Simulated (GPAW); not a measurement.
## Cost against accuracy in the optics of GaAs

How far do the settings move the optical read-outs of GaAs?

Calculated with GPAW 26.7.0; DFT, PBE, plane-wave PAW (GPAW data sets), scalar-relativistic, RPA, optical limit.

## 1. Starting point

Symmetry: F-43m, No. 216, cubic system. The conventional cell has a = 5.654 Å, b = 5.654 Å, c = 5.654 Å, α = 90.00°, β = 90.00°, γ = 90.00°. As has 4 Ga at 2.45 Å nearest. Ga has 4 As at 2.45 Å nearest. Farther neighbours are not listed.

As a file:

```cif
data_structure
_symmetry_space_group_name_H-M 'F-43m'
_symmetry_Int_Tables_number 216
_cell_length_a 5.6537
_cell_length_b 5.6537
_cell_length_c 5.6537
_cell_angle_alpha 90.000
_cell_angle_beta 90.000
_cell_angle_gamma 90.000
_cell_volume 180.72
loop_
_atom_site_label
_atom_site_type_symbol
_atom_site_symmetry_multiplicity
_atom_site_Wyckoff_symbol
_atom_site_fract_x
_atom_site_fract_y
_atom_site_fract_z
_atom_site_occupancy
As1 As 4 c 0.25000 0.25000 0.25000 1
Ga1 Ga 4 a 0.00000 0.00000 0.00000 1
```

## 2. Bands for the response

The response needs many more empty bands than the density does.

This step: DFT, PBE, plane-wave PAW (GPAW data sets), scalar-relativistic, bands at fixed density (GPAW 26.7.0).

The input, nscf.py:

```python
from ase.dft.bandgap import bandgap
from gpaw import GPAW, FermiDirac

calc = GPAW('gs.gpw').fixed_density(kpts={'size': (13, 13, 13), 'gamma': True}, nbands=37, convergence={'bands': 31},
                                    occupations=FermiDirac(0.001), txt='nscf.txt')
print('gap (eV)', bandgap(calc, output=None)[0])
print('direct gap (eV)', bandgap(calc, direct=True, output=None)[0])
print('top band over the Fermi level (eV)', min(calc.get_eigenvalues(kpt=k)[30] for k in range(len(calc.get_ibz_k_points()))) - calc.get_fermi_level())
calc.write('full.gpw', mode='all')
```

Run with:

```
OMP_NUM_THREADS=1 python nscf.py
```

Numbers of over 12 decimals in the logs are rounded to 6 here.

Log:

```text
Diagonalizing LCAO Hamiltonian
Converting LCAO to pw mode
convergence criteria:
- Maximum integral of absolute [eigenst]ate change: 4e-08 eV^2 / valence electron
maximum number of iterations: 150

SCF iterations
|iter     |      energy | eigst |  dens |
|iter:   1||             | +3.77 |       |
|iter:   2||             | +2.10 |       |
|iter:   3||             | +0.38 |       |
[...]
|iter:   9||             | -6.34 |       |
|iter:  10||             | -7.01 |       |
|iter:  11||             | -7.48c|       |
SCF steps: 11
  __  _  _
 | _ |_)|_||  |
 |__||  | ||/\| - 26.7.0

Versions:
  Python: 3.12.14
  ASE:    3.29.0
  Numpy:  2.5.5
  Scipy:  1.18.1
  Libxc:  7.0.0

Input parameters:
  mode=PW(ecut=550.0),
  convergence={'bands': 31},
  gpts=array([24, 24, 24]),
  kpts=MonkhorstPack(size=(13, 13, 13), gamma=True),
  maxiter=150,
  nbands=37,
  occupations=Occupations(name='fermi-dirac', width=0.001, fixmagmom=False),
  parallel={},
  xc=XC(name='PBE')

--- standard output ---
gap (eV) 0.585887
direct gap (eV) 0.585887
top band over the Fermi level (eV) 31.361639
```

It took 76 s on 1 thread of Arm Neoverse V2, shared host; peak memory 0.23 GiB.

Numbers from this step:

- gap on the k-mesh: 0.5859 eV
- direct gap on the mesh: 0.5859 eV

## 3. Dielectric function, RPA

Transitions between filled and empty bands, summed over the zone, give the optical response, so mesh, band count and broadening shape it.

The induced potential is part of this response.

This step: DFT, PBE, plane-wave PAW (GPAW data sets), scalar-relativistic, RPA, optical limit (GPAW 26.7.0).

The input, df.py:

```python
from gpaw.response.df import DielectricFunction

df = DielectricFunction('full.gpw', frequencies={'type': 'nonlinear', 'domega0': 0.03, 'omega2': 8},
                        ecut=70,
                        eta=0.12,
                        nbands=31,
                        txt='df.txt')
for direction in ['x']:
    df.get_dielectric_function(xc='RPA', direction=direction, filename=f'df_{direction}.csv')
```

Run with:

```
OMP_NUM_THREADS=1 python df.py
```

Log:

```text
Using integrator: PointIntegrator
NonLinearFrequencyDescriptor(from 0.000 to 47.973 eV, 460 points)
Nonperiodic BCs:  [False False False]
Using integrator: PointIntegrator
NonLinearFrequencyDescriptor(from 0.000 to 47.973 eV, 460 points)
Nonperiodic BCs:  [False False False]

Calculating chi0 body with:
    Ground state adapter containing:
    Number of spins: 1
    Number of kpoints: 2197
    Number of irreducible kpoints: 84
    Number of completely occupied states: 4
    Number of partially occupied states: 4

    Linear response parametrization:
    q_c: [0.0, 0.0, 0.0]
[...]
Calculating chi0 optical extensions with:
    Ground state adapter containing:
    Number of spins: 1
    Number of kpoints: 2197
    Number of irreducible kpoints: 84
    Number of completely occupied states: 4
    Number of partially occupied states: 4

    Linear response parametrization:
    Number of frequency points: 460
    Planewave cutoff: 70.0
    Number of bands: 31
    Number of planewaves: 59
    Broadening (eta): 0.12
Integrating chi0 head and wings.

Symmetries of q_c:
    Direct symmetries (Uq -> q): 24
    Indirect symmetries (TUq -> q): 24
In total 48 allowed symmetries.

84 groups of equivalent kpoints. 96.176604% reduction.

Integral kind: spectral function wings
```

The job ended after 8 s (1 thread; peak memory 0.27 GiB).

Numbers from this step:

```
electronic dielectric constant ε∞, mean over x, y and z (by symmetry where fewer were run) : 14.26
```

The Im ε, E ∥ x has structure finer than the step of the table below, so its rows give means over 0.5 eV, whole bins alone (the curve runs from 0 to 14.0 eV). Peaks (eV: height): 0.59: 5.87, 2.17: 12.5, 4.24: 19.8, 6.39: 8.33.

Sum at mesh points, not converged in k; values under the direct gap are tails of Lorentzian lines. Table of Im ε, E ∥ x by photon energy; means over each step:

photon energy (eV), Im ε, E ∥ x and a bar:
```
      0.5        3.1 #####
      1.0        1.3 #
      1.5        3.2 #####
      2.0        8.1 ##############
      2.5        9.8 #################
      3.0       10.1 #################
      3.5       11.1 ###################
      4.0       16.0 ############################
      4.5       17.1 ##############################
      5.0       12.9 ######################
      5.5        7.8 #############
      6.0        6.6 ###########
      6.5        6.9 ############
      7.0        3.5 ######
      7.5        3.1 #####
      8.0        2.5 ####
      8.5        2.2 ###
      9.0        2.1 ###
      9.5        1.6 ##
     10.0        1.5 ##
     10.5        1.2 #
     11.0        1.1 #
     11.5        0.9 #
     12.0        0.7 
     12.5        0.6 
     13.0        0.5 
     13.5        0.5
```

## 4. Scissors of 0.25 eV

A scissors shift moves all empty bands up rigidly, as a cheap stand-in for the quasiparticle correction.

Edit df.py of step 3 so:

```diff
@@ -6,2 +6,3 @@
                         nbands=31,
+                        eshift=0.25,
                         txt='df.txt')
```

Run with:

```
OMP_NUM_THREADS=1 python df.py
```

Log:

```text
Using integrator: PointIntegrator
NonLinearFrequencyDescriptor(from 0.000 to 47.973 eV, 460 points)
Nonperiodic BCs:  [False False False]
Using integrator: PointIntegrator
NonLinearFrequencyDescriptor(from 0.000 to 47.973 eV, 460 points)
Nonperiodic BCs:  [False False False]

Calculating chi0 body with:
    Ground state adapter containing:
    Number of spins: 1
    Number of kpoints: 2197
    Number of irreducible kpoints: 84
    Number of completely occupied states: 4
    Number of partially occupied states: 4

    Linear response parametrization:
    q_c: [0.0, 0.0, 0.0]
[...]
Calculating chi0 optical extensions with:
    Ground state adapter containing:
    Number of spins: 1
    Number of kpoints: 2197
    Number of irreducible kpoints: 84
    Number of completely occupied states: 4
    Number of partially occupied states: 4

    Linear response parametrization:
    Number of frequency points: 460
    Planewave cutoff: 70.0
    Number of bands: 31
    Number of planewaves: 59
    Broadening (eta): 0.12
Integrating chi0 head and wings.

Symmetries of q_c:
    Direct symmetries (Uq -> q): 24
    Indirect symmetries (TUq -> q): 24
In total 48 allowed symmetries.

84 groups of equivalent kpoints. 96.176604% reduction.

Integral kind: spectral function wings
```

Run time: 8.5 s. Hardware: 1 thread; peak memory 0.27 GiB.

This step gave:

- electronic dielectric constant ε∞, mean over x, y and z (by symmetry where fewer were run): 12.86

The Im ε has structure finer than the step of the table below, so its rows give means over 0.5 eV, whole bins alone (the curve runs from 0 to 14.0 eV). Peaks (eV: height): base run 0.59: 5.87, 2.17: 12.5, 4.24: 19.8, 6.39: 8.33; scissors of 0.25 eV 0.85: 5.84, 2.43: 12.6, 4.47: 19.8, 6.66: 8.36.

The runs together. The Im ε by photon energy; means over each step:

| photon energy (eV) | base run | scissors of 0.25 eV |
| --- | --- | --- |
| 0.5 | 3.11 | 1.13 |
| 1.0 | 1.27 | 2.97 |
| 1.5 | 3.19 | 2.30 |
| 2.0 | 8.15 | 4.21 |
| 2.5 | 9.80 | 10.3 |
| 3.0 | 10.1 | 10.3 |
| 3.5 | 11.1 | 9.92 |
| 4.0 | 16.0 | 13.2 |
| 4.5 | 17.1 | 17.6 |
| 5.0 | 12.9 | 16.3 |
| 5.5 | 7.78 | 9.07 |
| 6.0 | 6.60 | 7.27 |
| 6.5 | 6.95 | 7.19 |
| 7.0 | 3.55 | 4.98 |
| 7.5 | 3.06 | 3.21 |
| 8.0 | 2.48 | 2.70 |
| 8.5 | 2.25 | 2.42 |
| 9.0 | 2.08 | 2.18 |
| 9.5 | 1.58 | 1.81 |
| 10.0 | 1.53 | 1.56 |
| 10.5 | 1.21 | 1.37 |
| 11.0 | 1.05 | 1.13 |
| 11.5 | 0.920 | 0.985 |
| 12.0 | 0.710 | 0.823 |
| 12.5 | 0.567 | 0.654 |
| 13.0 | 0.538 | 0.549 |
| 13.5 | 0.460 | 0.503 |

ε∞ goes from 14.3 to 12.9, at about the same cost with the bands' step included (this step alone took 8.5 s, against 8 s).

## 5. Scissors of 0.5 eV

The gap is opened by hand; the transitions move up and the static response falls.

Edit df.py of step 4 so:

```diff
@@ -6,3 +6,3 @@
                         nbands=31,
-                        eshift=0.25,
+                        eshift=0.5,
                         txt='df.txt')
```

Run with:

```
OMP_NUM_THREADS=1 python df.py
```

Log:

```text
Using integrator: PointIntegrator
NonLinearFrequencyDescriptor(from 0.000 to 47.973 eV, 460 points)
Nonperiodic BCs:  [False False False]
Using integrator: PointIntegrator
NonLinearFrequencyDescriptor(from 0.000 to 47.973 eV, 460 points)
Nonperiodic BCs:  [False False False]

Calculating chi0 body with:
    Ground state adapter containing:
    Number of spins: 1
    Number of kpoints: 2197
    Number of irreducible kpoints: 84
    Number of completely occupied states: 4
    Number of partially occupied states: 4

    Linear response parametrization:
    q_c: [0.0, 0.0, 0.0]
[...]
Calculating chi0 optical extensions with:
    Ground state adapter containing:
    Number of spins: 1
    Number of kpoints: 2197
    Number of irreducible kpoints: 84
    Number of completely occupied states: 4
    Number of partially occupied states: 4

    Linear response parametrization:
    Number of frequency points: 460
    Planewave cutoff: 70.0
    Number of bands: 31
    Number of planewaves: 59
    Broadening (eta): 0.12
Integrating chi0 head and wings.

Symmetries of q_c:
    Direct symmetries (Uq -> q): 24
    Indirect symmetries (TUq -> q): 24
In total 48 allowed symmetries.

84 groups of equivalent kpoints. 96.176604% reduction.

Integral kind: spectral function wings
```

Run time: 8.1 s. Hardware: 1 thread; peak memory 0.27 GiB.

Read-outs, printed or worked out from the files:

| Quantity | Value |
| --- | --- |
| electronic dielectric constant ε∞, mean over x, y and z (by symmetry where fewer were run) | 11.86 |

The Im ε has structure finer than the step of the table below, so its rows give means over 0.25 eV, whole bins alone (the curve runs from 0 to 14.0 eV). Peaks (eV: height): base run 0.587: 5.87, 2.169: 12.5, 4.245: 19.8, 6.387: 8.33; scissors of 0.5 eV 1.077: 5.86, 2.663: 12.4, 4.746: 19.8, 6.875: 8.32.

The runs together. Table of Im ε by photon energy; means over each step:

| photon energy (eV) | base run | scissors of 0.5 eV |
| --- | --- | --- |
| 0.25 | 0.699 | 0.117 |
| 0.50 | 3.87 | 0.303 |
| 0.75 | 2.69 | 0.866 |
| 1.00 | 1.05 | 3.96 |
| 1.25 | 1.89 | 2.78 |
| 1.50 | 3.84 | 1.11 |
| 1.75 | 3.19 | 1.94 |
| 2.00 | 8.47 | 3.88 |
| 2.25 | 10.9 | 3.26 |
| 2.50 | 9.49 | 8.48 |
| 2.75 | 10.3 | 10.9 |
| 3.00 | 10.7 | 9.57 |
| 3.25 | 9.22 | 10.3 |
| 3.50 | 11.1 | 10.7 |
| 3.75 | 13.0 | 9.28 |
| 4.00 | 16.0 | 11.2 |
| 4.25 | 18.5 | 13.0 |
| 4.50 | 16.7 | 16.1 |
| 4.75 | 16.8 | 18.6 |
| 5.00 | 12.6 | 16.8 |
| 5.25 | 9.13 | 16.8 |
| 5.50 | 7.19 | 12.6 |
| 5.75 | 7.80 | 9.19 |
| 6.00 | 6.03 | 7.23 |
| 6.25 | 7.34 | 7.86 |
| 6.50 | 7.33 | 6.09 |
| 6.75 | 4.80 | 7.38 |
| 7.00 | 3.42 | 7.38 |
| 7.25 | 3.13 | 4.85 |
| 7.50 | 3.14 | 3.45 |
| 7.75 | 2.63 | 3.16 |
| 8.00 | 2.48 | 3.16 |
| 8.25 | 2.40 | 2.67 |
| 8.50 | 2.27 | 2.50 |
| 8.75 | 2.11 | 2.43 |
| 9.00 | 2.19 | 2.29 |
| 9.25 | 1.75 | 2.13 |
| 9.50 | 1.56 | 2.21 |
| 9.75 | 1.55 | 1.76 |
| 10.00 | 1.58 | 1.58 |
| 10.25 | 1.33 | 1.57 |
| 10.50 | 1.22 | 1.59 |
| 10.75 | 1.11 | 1.34 |
| 11.00 | 1.05 | 1.24 |
| 11.25 | 0.982 | 1.12 |
| 11.50 | 0.926 | 1.06 |
| 11.75 | 0.815 | 0.991 |
| 12.00 | 0.700 | 0.934 |
| 12.25 | 0.662 | 0.830 |
| 12.50 | 0.550 | 0.708 |
| 12.75 | 0.549 | 0.670 |
| 13.00 | 0.536 | 0.558 |
| 13.25 | 0.512 | 0.556 |
| 13.50 | 0.446 | 0.543 |
| 13.75 | 0.455 | 0.519 |

ε∞ goes from 14.3 to 11.9, at about the same cost with the bands' step included (this step alone took 8.1 s, against 8 s).

## 6. Scissors of 0.75 eV

Edit df.py of step 5 so:

```diff
@@ -6,3 +6,3 @@
                         nbands=31,
-                        eshift=0.5,
+                        eshift=0.75,
                         txt='df.txt')
```

Run with:

```
OMP_NUM_THREADS=1 python df.py
```

Log:

```text
Using integrator: PointIntegrator
NonLinearFrequencyDescriptor(from 0.000 to 47.973 eV, 460 points)
Nonperiodic BCs:  [False False False]
Using integrator: PointIntegrator
NonLinearFrequencyDescriptor(from 0.000 to 47.973 eV, 460 points)
Nonperiodic BCs:  [False False False]

Calculating chi0 body with:
    Ground state adapter containing:
    Number of spins: 1
    Number of kpoints: 2197
    Number of irreducible kpoints: 84
    Number of completely occupied states: 4
    Number of partially occupied states: 4

    Linear response parametrization:
    q_c: [0.0, 0.0, 0.0]
[...]
Calculating chi0 optical extensions with:
    Ground state adapter containing:
    Number of spins: 1
    Number of kpoints: 2197
    Number of irreducible kpoints: 84
    Number of completely occupied states: 4
    Number of partially occupied states: 4

    Linear response parametrization:
    Number of frequency points: 460
    Planewave cutoff: 70.0
    Number of bands: 31
    Number of planewaves: 59
    Broadening (eta): 0.12
Integrating chi0 head and wings.

Symmetries of q_c:
    Direct symmetries (Uq -> q): 24
    Indirect symmetries (TUq -> q): 24
In total 48 allowed symmetries.

84 groups of equivalent kpoints. 96.176604% reduction.

Integral kind: spectral function wings
```

It took 8 s on 1 thread; peak memory 0.27 GiB.

This step gave:

| Item | Value |
| --- | --- |
| electronic dielectric constant ε∞, mean over x, y and z (by symmetry where fewer were run) | 11.08 |
| main peak of Im epsilon, first axis | 4.988 eV |

The Im ε has structure finer than the step of the table below, so its rows give means over 0.25 eV, whole bins alone (the curve runs from 0 to 14.0 eV). Peaks (eV: height): base run 0.587: 5.87, 2.169: 12.5, 4.245: 19.8, 6.387: 8.33; scissors of 0.75 eV 1.348: 5.87, 2.938: 12.6, 4.981: 19.9, 7.153: 8.41.

The runs together. Im ε against photon energy; means over each step:

| photon energy (eV) | base run | scissors of 0.75 eV |
| --- | --- | --- |
| 0.25 | 0.699 | 0.0724 |
| 0.50 | 3.87 | 0.167 |
| 0.75 | 2.69 | 0.341 |
| 1.00 | 1.05 | 0.902 |
| 1.25 | 1.89 | 3.98 |
| 1.50 | 3.84 | 2.81 |
| 1.75 | 3.19 | 1.13 |
| 2.00 | 8.47 | 1.96 |
| 2.25 | 10.9 | 3.90 |
| 2.50 | 9.49 | 3.26 |
| 2.75 | 10.3 | 8.54 |
| 3.00 | 10.7 | 11.0 |
| 3.25 | 9.22 | 9.57 |
| 3.50 | 11.1 | 10.3 |
| 3.75 | 13.0 | 10.7 |
| 4.00 | 16.0 | 9.31 |
| 4.25 | 18.5 | 11.2 |
| 4.50 | 16.7 | 13.1 |
| 4.75 | 16.8 | 16.1 |
| 5.00 | 12.6 | 18.6 |
| 5.25 | 9.13 | 16.8 |
| 5.50 | 7.19 | 16.9 |
| 5.75 | 7.80 | 12.7 |
| 6.00 | 6.03 | 9.22 |
| 6.25 | 7.34 | 7.25 |
| 6.50 | 7.33 | 7.87 |
| 6.75 | 4.80 | 6.10 |
| 7.00 | 3.42 | 7.40 |
| 7.25 | 3.13 | 7.43 |
| 7.50 | 3.14 | 4.85 |
| 7.75 | 2.63 | 3.47 |
| 8.00 | 2.48 | 3.18 |
| 8.25 | 2.40 | 3.18 |
| 8.50 | 2.27 | 2.68 |
| 8.75 | 2.11 | 2.51 |
| 9.00 | 2.19 | 2.44 |
| 9.25 | 1.75 | 2.30 |
| 9.50 | 1.56 | 2.14 |
| 9.75 | 1.55 | 2.22 |
| 10.00 | 1.58 | 1.77 |
| 10.25 | 1.33 | 1.58 |
| 10.50 | 1.22 | 1.58 |
| 10.75 | 1.11 | 1.60 |
| 11.00 | 1.05 | 1.35 |
| 11.25 | 0.982 | 1.25 |
| 11.50 | 0.926 | 1.13 |
| 11.75 | 0.815 | 1.07 |
| 12.00 | 0.700 | 0.998 |
| 12.25 | 0.662 | 0.941 |
| 12.50 | 0.550 | 0.834 |
| 12.75 | 0.549 | 0.713 |
| 13.00 | 0.536 | 0.674 |
| 13.25 | 0.512 | 0.562 |
| 13.50 | 0.446 | 0.559 |
| 13.75 | 0.455 | 0.546 |

ε∞ goes from 14.3 to 11.1, at about the same cost with the bands' step included (this step alone took 8 s, against 8 s).

## 7. Scissors of 1 eV

Edit df.py of step 6 so:

```diff
@@ -6,3 +6,3 @@
                         nbands=31,
-                        eshift=0.75,
+                        eshift=1,
                         txt='df.txt')
```

Run with:

```
OMP_NUM_THREADS=1 python df.py
```

Log:

```text
Using integrator: PointIntegrator
NonLinearFrequencyDescriptor(from 0.000 to 47.973 eV, 460 points)
Nonperiodic BCs:  [False False False]
Using integrator: PointIntegrator
NonLinearFrequencyDescriptor(from 0.000 to 47.973 eV, 460 points)
Nonperiodic BCs:  [False False False]

Calculating chi0 body with:
    Ground state adapter containing:
    Number of spins: 1
    Number of kpoints: 2197
    Number of irreducible kpoints: 84
    Number of completely occupied states: 4
    Number of partially occupied states: 4

    Linear response parametrization:
    q_c: [0.0, 0.0, 0.0]
[...]
Calculating chi0 optical extensions with:
    Ground state adapter containing:
    Number of spins: 1
    Number of kpoints: 2197
    Number of irreducible kpoints: 84
    Number of completely occupied states: 4
    Number of partially occupied states: 4

    Linear response parametrization:
    Number of frequency points: 460
    Planewave cutoff: 70.0
    Number of bands: 31
    Number of planewaves: 59
    Broadening (eta): 0.12
Integrating chi0 head and wings.

Symmetries of q_c:
    Direct symmetries (Uq -> q): 24
    Indirect symmetries (TUq -> q): 24
In total 48 allowed symmetries.

84 groups of equivalent kpoints. 96.176604% reduction.

Integral kind: spectral function wings
```

Wall time 8.3 s (1 thread); peak memory 0.27 GiB.

Numbers from this step:

```
electronic dielectric constant ε∞, mean over x, y and z (by symmetry where fewer were run) : 10.44
main peak of Im epsilon, first axis                                                        : 5.238 eV
```

[end of part 1 of 2]

[Machine, clock and banner lines and Python warnings are left out of the logs.]

[Logs are printed without paths, hosts, clocks, repeated set-up lines and the standing remarks that a program may print on its own settings, such as how far it seeks lower states.]

[Hosts, paths, dates, database ids (printed as entryN), source tags and the programs' standing remarks are cut or masked in the printed files.]
